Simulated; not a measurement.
# H_i (10-fold void) (+1) in a 128-atom cell of C (Fd-3m), part 2 of 2

Aim: the structure, spin and electronic states of H_i (10-fold void) in C (Fd-3m) with charge +1. The model is a cell of 128 host atoms with 1 H put in.

Plane-wave PAW DFT, PBEsol and r2SCAN; relaxation and single points of a defect supercell at fixed charge in a uniform background.

So far. Step 2 (Relaxing the atoms, PBEsol): Among the atoms that came to bonding distance: C24–H129 1.19 Å (from 1.78); C31–H129 1.17 Å (from 1.54).

### Step 3. Single point on the relaxed structure

Level of this step: plane-wave PAW DFT, PBEsol; single point of a charged defect supercell on the structure relaxed with PBEsol.

The relaxed structure is kept and the sampling changed to a 2×2×2 shifted mesh. This run also reports how far each state near the gap is spread.

The sampling is now a 2×2×2 shifted mesh.

Contents of qp1.point/input.yaml:

```yaml
crystal:
  checkpoint: "../qp1.relax.run"
  host: checkpoint
total_charge: 1
basis:
  ecutwfc: 420
  xc_grid: 2
hamiltonian:
  xc: pbesol
kpoints:
  mp_grid: { grid: [2, 2, 2], shift: [0.5, 0.5, 0.5] }
scf:
  occupations: { method: fermi_dirac, width: 0.01 }
  max_iter: 80
output:
  forces: true
  eigenvalues: true
  charged_corrections:
    epsilon: 5.87
    static_epsilon: 5.87
    defect_position: [0.1875, 0.6875, 0.6875]
  eigenstates: { localisation: true }
  populations: true
  band_densities: [{ bands: [v1, v1] }, { bands: [c1, c1] }]
  write_density: true
  write_potential: true
  volumetric_format: npy
  elf: true
checkpoint:
  read: "../qp1.relax.run"
  write: "../qp1.point.run"
  compress: false
  write_wavefunctions: false
  write_every: 100000
```

Run with:

```sh
> dft run input.yaml --threads 8 --pin off --max-ram 22609MiB --backend cpu --events-out ev --progress --plain --runs-dir out
```

Numbers of over 12 decimals in the logs are rounded to 6 here.

Output:

```text
[...]
crystal.checkpoint: the structure is that of <dir>, a `relax` run, at its step 16: its result, under pbesol at a charge of 1 e; 129 atoms read, 0 with a starting moment; crystal.structure_sha256 for this input is
[...]
Crystal: 129 atoms, lattice volume = 718.125 Å³
Basis set: ecut = 420 eV, 14163 PW (Γ), exchange–correlation on 144×144×144 points (8 copies of the dense FFT grid, shifted against one another)
Bands: 385, of which v1, the nominal top of the filled ones, is band 256 counted from 1 (255 counted from 0)
Symmetry: 1 space group operations
[...]
k-points: 4 of 8 (time reversal used)
[...]
iter 1 solved again at ethr=5.02e-6 eV; its pass at ethr=3.10e-3 eV (dr2=2.57e-2 eV) is discarded
[...]
SCF iter   6: F=-31599.150814 eV  HF=-31599.150814 eV  |F-HF|=7.93e-10  |Δ(HF+E_count)|=   4.00e-8  Δρ=1.52e-6  dr2=9.72e-9  ethr=1.95e-11  ⟨swp⟩=14.8  Hψ=9697  notcnv=0
SCF 1 converged in 6 iterations: F = -31599.150814 eV  dr2 = 9.72e-9
[...]
SCF converged after 6 iterations
Free energy (F): -31599.150814 eV
[...]
Internal energy: -31599.150814 eV  (E = F + TS)
E sigma→0 (E₀):  -31599.150814 eV
Fermi energy:    14.790991 eV
[...]
--- Forces (eV/Å), atoms counted from 1 ---
  atom   1  C      0.03240105     0.03496650     0.03308310
  atom   2  C     -0.03785212    -0.03836670    -0.03264174
  [... 27 atoms left out ...]
  atom  30  C     -0.04974319    -0.01204108    -0.04345963
  atom  31  C      0.11394506    -0.22212309     0.01810396
  atom  32  C     -0.01179161    -0.03272528    -0.02335834
  [... 21 atoms left out ...]
  atom  54  C     -0.03455671    -0.03362532    -0.02545342
  atom  55  C      0.01527748     0.05179668     0.09457528
  atom  56  C     -0.04641426    -0.03235403    -0.03441712
  [... 4 atoms left out ...]
  atom  61  C      0.02769466     0.03664177     0.04344095
  atom  62  C     -0.03686444    -0.03579783    -0.03646819
  atom  63  C      0.00960868     0.03703477     0.03574825
  [... 65 atoms left out ...]
  atom 129  H     -0.07224962     0.10301520    -0.02969441
  max |Σ_I F_I| component: 8.79e-6 eV/Å
--- Charged-cell corrections in eV (Makov–Payne, q = +1.000 e, ε = 5.870) ---
[...]
E_corr1          = +0.395600  (monopole, q²α_M/2εL)
[...]
--- Band table (eV) ---
[...]
[... further k-points left out ...]
--- Löwdin populations: 129 sites ---
  site symbol       q [e]
     0      C      3.9832
     1      C      3.9798
  [... 27 atoms left out ...]
    29      C      3.9869
    30      C      3.9565
    31      C      3.9815
  [... 21 atoms left out ...]
    53      C      3.9869
    54      C      3.9834
    55      C      3.9993
  [... 4 atoms left out ...]
    60      C      3.9892
    61      C      3.9844
    62      C      3.9974
  [... 65 atoms left out ...]
   128      H      0.6520
  spilling = 0.003269 (of n_electrons = 512.000000)
--- Band densities, each state counted as filled ---
  window                                       electrons  max residual (eV)  cut levels
  bands: [v1, v1]                               2.000000             1.7e-9           0
  bands: [c1, c1]                               2.000000             3.7e-4           0
```

Run time: 70 s. Hardware: 8 threads of Arm Neoverse V2, shared host; peak memory 5.3 GiB.

In the SCF lines HF is the Harris–Foulkes energy and dr2 the Hartree energy of the density residual, in eV; the loop may stop once dr2 is under the threshold and the program's other checks hold. Hψ counts applications of the Hamiltonian.

Under PBEsol at a 2×2×2 shifted mesh the largest force component on this structure is 0.22 eV/Å, so it isn't at rest in these settings.

States next to the filling edge at the first k-point, on the run's own zero (eigenstates.tsv). The participation number counts the atoms that a state is spread over, of 129; bands count from 0.

```
spin  band  energy (eV)  occupation  participation  largest share on  share
both   250       12.020        2.00           98.6                C3   0.02
both   251       12.265        2.00          124.6               C67   0.01
both   252       12.279        2.00          126.0              C108   0.01
both   253       12.797        2.00          123.5               C67   0.01
both   254       13.296        2.00          124.4               C74   0.01
both   255       13.316        2.00          126.1               C75   0.01
both   256       16.265        0.00            7.3               C31   0.26
both   257       17.622        0.00           34.3              H129   0.11
both   258       17.992        0.00          113.4               C24   0.02
both   259       18.030        0.00          117.7               C32   0.02
both   260       18.047        0.00          120.8               C32   0.02
```

Under PBEsol at the first k-point of a 2×2×2 shifted mesh, the highest filled state is spread over 126 of 129 atoms, and the lowest empty one, 2.95 eV above it, is spread over 7 of 129 atoms.

Valence electrons by atom (Löwdin), nearest atoms first, with the excess over far atoms of the same element, which can also hold differences between inequivalent host sites (the log counts sites from 0):

```
atom  distance from the centre (Å)  electrons  excess
H129                          1.00      0.652       -
 C61                          1.54      3.989   0.008
 C63                          1.55      3.997   0.016
 C55                          1.60      3.983   0.002
 C31                          1.60      3.957  -0.025
 C62                          1.79      3.984   0.003
 C56                          1.79      3.999   0.018
 C54                          1.79      3.987   0.005
```

Smooth density of the highest filled band in the ac plane at fractional y = 0.688, through the centre, with atoms of H within 0.45 Å of it.

Values in units of 1e-3 Å⁻³, 13 rows by 16 columns, each cell a mean:
```
2.3 1.7 0.1 0.2 2.1 1.6 0.1 0.2 2.0 1.6 0.2 0.2 2.2 1.7 0.2 0.2
0.2 0.2 0.2 0.3 0.4 0.3 0.2 0.4 0.5 0.4 0.3 0.4 0.4 0.3 0.2 0.1
2.9 2.0 0.3 2.1 5.1 1.2 0.2 2.4 7.2 2.0 0.2 2.6 7.2 1.8 0.2 0.7
1.6 1.7 0.3 0.7 3.7 1.6 0.1 0.6 4.7 2.5 0.2 0.6 4.9 2.6 0.2 0.2
0.2 0.2 0.2 0.2 0.3 0.3 0.3 0.2 0.4 0.5 0.4 0.2 0.3 0.4 0.3 0.2
4.8 1.1 0.3 1.9 4.2 1.1 0.3 1.8 4.7 1.5 0.4 2.3 5.5 1.5 0.3 2.1
7.3 3.0 0.1 1.1 5.6 2.1 0.1 1.1 5.9 2.8 0.2 1.3 7.8 3.5 0.2 1.1
0.4 0.5 0.2 0.1 0.4 0.5 0.2 0.1 0.5 0.7 0.3 0.1 0.5 0.7 0.3 0.1
2.6 0.8 0.4 1.1 2.5 0.9 0.4 1.0 2.5 1.0 0.5 1.3 2.6 0.9 0.5 1.4
8.8 3.4 0.2 1.5 6.7 2.9 0.2 1.3 5.5 2.9 0.3 1.8 7.6 3.4 0.2 1.9
1.0 1.0 0.1 0.1 0.9 0.9 0.1 0.1 0.8 0.9 0.2 0.1 0.9 1.0 0.2 0.1
0.7 0.4 0.3 0.7 1.1 0.4 0.3 0.6 1.2 0.5 0.4 0.7 1.0 0.5 0.3 0.5
7.2 2.0 0.2 2.1 7.7 2.4 0.2 1.9 7.1 2.7 0.3 2.3 7.6 2.6 0.2 2.1
```
Columns run along a (10.1 Å), rows up along c (10.1 Å). Atoms in or near the plane, at fractional coordinates: H at (0.10, 0.79).

Smooth density of the lowest empty band in the ac plane at fractional y = 0.688, through the centre, with atoms of H within 0.45 Å of it.

Values in Å⁻³, 13 rows by 16 columns, each cell a mean:
```
0.00 0.00 0.00 0.00 0.00 0.00 0.00 0.00 0.00 0.00 0.00 0.00 0.01 0.00 0.00 0.00
0.01 0.00 0.00 0.01 0.00 0.00 0.00 0.00 0.00 0.00 0.00 0.00 0.00 0.00 0.01 0.02
0.19 0.06 0.00 0.00 0.00 0.00 0.00 0.00 0.00 0.00 0.00 0.00 0.00 0.00 0.01 0.08
0.12 0.10 0.02 0.00 0.00 0.00 0.00 0.00 0.00 0.00 0.00 0.00 0.00 0.00 0.00 0.02
0.01 0.01 0.01 0.00 0.00 0.00 0.00 0.00 0.00 0.00 0.00 0.00 0.00 0.00 0.00 0.00
0.00 0.00 0.00 0.00 0.00 0.00 0.00 0.00 0.00 0.00 0.00 0.00 0.00 0.00 0.00 0.00
0.00 0.00 0.00 0.01 0.00 0.00 0.00 0.00 0.00 0.00 0.00 0.00 0.00 0.00 0.00 0.00
0.00 0.00 0.00 0.00 0.00 0.00 0.00 0.00 0.00 0.00 0.00 0.00 0.00 0.00 0.00 0.00
0.00 0.00 0.00 0.00 0.00 0.00 0.00 0.00 0.00 0.00 0.00 0.00 0.00 0.00 0.00 0.00
0.00 0.00 0.00 0.00 0.00 0.00 0.00 0.00 0.00 0.00 0.00 0.00 0.00 0.00 0.00 0.00
0.00 0.00 0.00 0.00 0.00 0.00 0.00 0.00 0.00 0.00 0.00 0.00 0.00 0.00 0.00 0.00
0.00 0.00 0.00 0.00 0.00 0.00 0.00 0.00 0.00 0.00 0.00 0.00 0.00 0.00 0.00 0.00
0.00 0.00 0.00 0.00 0.00 0.00 0.00 0.00 0.00 0.00 0.00 0.00 0.00 0.00 0.00 0.00
```
Columns run along a (10.1 Å), rows up along c (10.1 Å). Atoms in or near the plane, at fractional coordinates: H at (0.10, 0.79).

ELF in the ac plane at fractional y = 0.688, through the centre, with atoms of H within 0.45 Å of it. It is the smooth field of the valence electrons, not physical close to the nuclei.

Ten even steps from '0' (0.03) to '9' (0.84), each cell a mean:
```
6873002687300268730026873002
1442000144200014420001442000
0111001112111111211111121100
4421235532124553212455322233
7984258974225897422589742246
8997127997202699720269972025
4664103686300268730026873001
1331000144200014420001442000
1111111112111111211111121111
5321245532124553212455321245
9742258974225897422589742258
9972026997202699720269972026
6863002686300268730026863002
1442000144200014420001442000
1121111112111111211111121111
5322245532224553212455322245
9742258974225898422589842258
9972027997202699720269972026
6863002687300268730026863002
1442000144200014420001442000
1121111112111111211111121111
5321245532224553222455321235
9742258974225897422589742258
9972027997202799720269972027
```
Columns run along a (10.1 Å), rows up along c (10.1 Å). Atoms in or near the plane, at fractional coordinates: H at (0.10, 0.79).

### Step 4. Single point, r2SCAN

r2SCAN on the same structure is run to see how far the result rests on the functional, though not on the errors that semilocal functionals share. This run also reports how far each state near the gap is spread.

qp1.r2scan/input.yaml, as its differences from qp1.point/input.yaml of step 3:

```diff
@@ -5,6 +5,6 @@
 basis:
-  ecutwfc: 420
+  ecutwfc: 500
   xc_grid: 2
 hamiltonian:
-  xc: pbesol
+  xc: r2scan
 kpoints:
@@ -27,6 +27,4 @@
   volumetric_format: npy
-  elf: true
 checkpoint:
-  read: "../qp1.relax.run"
-  write: "../qp1.point.run"
+  write: "../qp1.r2scan.run"
   compress: false
```

Output:

```text
[...]
Crystal: 129 atoms, lattice volume = 718.125 Å³
Basis set: ecut = 500 eV, 18149 PW (Γ), exchange–correlation on 150×150×150 points (8 copies of the dense FFT grid, shifted against one another)
Bands: 385, of which v1, the nominal top of the filled ones, is band 256 counted from 1 (255 counted from 0)
Symmetry: 1 space group operations
[...]
k-points: 4 of 8 (time reversal used)
[...]
SCF iter   1: F=—  HF=-32221.370258 eV  |F-HF|=—  |Δ(HF+E_count)|=         —  Δρ=1.06e-2  dr2=7.64e-1  dr2_τ=2.50e1  ethr=1.77e-3  ⟨swp⟩=6.0  Hψ=6961  notcnv=0  defer=124
[...]
SCF iter   7: F=-32224.806095 eV  HF=-32224.806095 eV  |F-HF|=3.78e-9  |Δ(HF+E_count)|=   2.94e-7  Δρ=2.33e-6  dr2=2.37e-8  dr2_τ=4.57e-9  ethr=1.95e-11  ⟨swp⟩=20.8  Hψ=13523  notcnv=0
SCF 1 converged in 7 iterations: F = -32224.806095 eV  dr2 = 2.37e-8
[...]
SCF converged after 7 iterations
Free energy (F): -32224.806095 eV
[...]
max |Σ_I F_I| component: 8.91e-4 eV/Å
--- Charged-cell corrections in eV (Makov–Payne, q = +1.000 e, ε = 5.870) ---
[...]
E_corr1          = +0.395600  (monopole, q²α_M/2εL)
[...]
--- Band table (eV) ---
[...]
[... further k-points left out ...]
--- Löwdin populations: 129 sites ---
  site symbol       q [e]
     0      C      3.9809
     1      C      3.9775
  [... 27 atoms left out ...]
    29      C      3.9846
    30      C      3.9541
    31      C      3.9797
  [... 21 atoms left out ...]
    53      C      3.9846
    54      C      3.9814
    55      C      3.9977
  [... 4 atoms left out ...]
    60      C      3.9870
    61      C      3.9820
    62      C      3.9958
  [... 65 atoms left out ...]
   128      H      0.6548
  spilling = 0.003834 (of n_electrons = 512.000000)
--- Band densities, each state counted as filled ---
  window                                       electrons  max residual (eV)  cut levels
  bands: [v1, v1]                               2.000000             3.4e-9           0
  bands: [c1, c1]                               2.000000             1.3e-4           0
[key lines of the parts left out:]
Fermi energy:    14.968930 eV
```

Run time: 92 s. Hardware: 8 threads; peak memory 6.4 GiB; 12 min of CPU time.

Under r2SCAN at a 2×2×2 shifted mesh the largest force component on this structure is 0.43 eV/Å, so it isn't at rest in these settings.

Under r2SCAN at the first k-point of a 2×2×2 shifted mesh, the highest filled state is spread over 126 of 129 atoms, and the lowest empty one, 3.33 eV above it, is spread over 8 of 129 atoms.

Smooth density of the highest filled band in the ac plane at fractional y = 0.688, through the centre, with atoms of H within 0.45 Å of it.

Ten steps, logarithmic in the rise over the least value, from '_' (0.00 × 1e-2 Å⁻³) to '@' (1.22 × 1e-2 Å⁻³), each cell a mean:
```
##%%##==____--**##**--____--**##**--____--**%%**==..__--
::====::______::====--..____::====--..____::====::..____
..................::::....::::::::--::........::::..____
====::....--++++==--::::--++**++--::::--++++==--::..::--
**##**--..==##%%##++--..==##@@%%**--..==##@@%%++--..::++
##%%##++::--**@@%%**::__::##@@@@##==..--##@@@@##==....==
==****==::..==**##**::____==##%%##--____==##%%##==____..
__::::::..__..::====--..____::====--..____::====--..____
::....::::..::::....::::..::::::::----..::::::::::::....
++==--::::--++**++--::::--++**++------==++**++--------++
@@%%++::..==##%%%%++--::==##%%%%**--::==##@@%%**--::==##
@@@@##--__::**@@@@**--..::**@@@@##==..--##@@@@##==..--##
##%%##==____--**##**--____--**##**--____==##%%##==..__--
::====--..____::====--..____::====--..____::====--..____
::::..::::....::::::----....::::::----::..::::::----::..
++++--------==++++--::----==**++--::--====++++------==++
@@%%**--::==**%%%%**--::==**%%%%**--::==##%%%%**--::++##
@@@@##==..::**%%@@##==..::++%%%%##==..--**@@@@##==..--##
##%%##==____--**##**--____--**##**--____--**##**==..__--
::====::______::====--..____::====--..____::====::..____
....::::::....::::::::::....::::::--::......::::::::..__
====--::----++++++--::----==++++--::----==++==--::----==
%%##++::::==##%%%%++--::==**%%%%**--::==##%%%%++--::==##
@@@@##--__::**@@@@##==..::**%%@@##==..--**@@@@##==..--**
```
Columns run along a (10.1 Å), rows up along c (10.1 Å). Atoms in or near the plane, at fractional coordinates: H at (0.10, 0.79).

From the caveats of place-levels on the PBEsol run of this state at a 2×2×2 shifted mesh, each cut to its opening words:

- charge +1: it parts from the run at its places by a charge that spreads by about 1.7 Å along one vector (1.4 Å or more is wide), by its potential at epsilon 5.87, taken [...]

### Step 5. Results

```yaml
charge: +1
total_moment: none, the run has no spin polarisation
energy_gained_in_the_first_finished_relaxation_of_this_state_as_set_up: 7.82 eV, from the start as set up
largest_displacement_from_the_places_given_at_the_start_pbesol: 1.00 Å
neighbours_of_h129_pbesol: C 1.17, C 1.19, C 1.60, C 1.69, C 1.98, C 1.99, C 2.05 Å
highest_filled_state_at_the_first_k_point_pbesol_2x2x2_shifted_mesh: spread over 126 of 129 atoms
lowest_empty_state_at_the_first_k_point_pbesol_2x2x2_shifted_mesh: 2.95 eV above it, spread over 7 of 129 atoms
highest_filled_state_at_the_first_k_point_r2scan_2x2x2_shifted_mesh: spread over 126 of 129 atoms
lowest_empty_state_at_the_first_k_point_r2scan_2x2x2_shifted_mesh: 3.33 eV above it, spread over 8 of 129 atoms
```

In words: At charge +1 the cell relaxes by 7.82 eV from its start (a figure that depends in part on that start) in its first finished relaxation; after the last one (PBEsol) atoms stand up to 1.00 Å from the places given at the start; at the first k-point (PBEsol, 2×2×2 shifted mesh) the highest filled state is spread over 126 of 129 atoms and the lowest empty one lies 2.95 eV above it. place-levels (PBEsol) holds charge +1 at 0 μB, and puts (+1/0) at 2.08 eV above the valence top, with a gap of 4.02 eV. The energy fell by 7.825 eV from the randomly displaced start; against the sites as typed, H129 ends farthest off, by 1.00 Å, once the mean shift is taken out. H129 ends 1.00 Å from where it was put, so the defect's name tells the start alone. Under PBEsol at a 2×2×2 shifted mesh the largest force component on this structure is 0.22 eV/Å, so it isn't at rest in these settings. Against a neutral run at the same places, place-levels reads the difference in charge as wide (1.73 Å where it is widest against the cell, wide from 1.42 Å); the carrier so read can be that of either run. What this leaves open (PBEsol results): PBEsol makes the gap too small and tends to spread out bound carriers; force components of up to 0.22 eV/Å remain in a run at the final settings.

[Logs are printed without paths, hosts, clocks, repeated set-up lines and the standing remarks that a program may print on its own settings, such as how far it seeks lower states.]

[Hosts, paths, dates, database ids (printed as entryN), source tags and the programs' standing remarks are cut or masked in the printed files.]

[A defect's name tells the site on which it was built; relaxed atoms can leave that site.]

[For some hosts the program warned that the k-mesh of the response run may be too coarse for force constants and the static dielectric constant; such warnings are not shown here.]
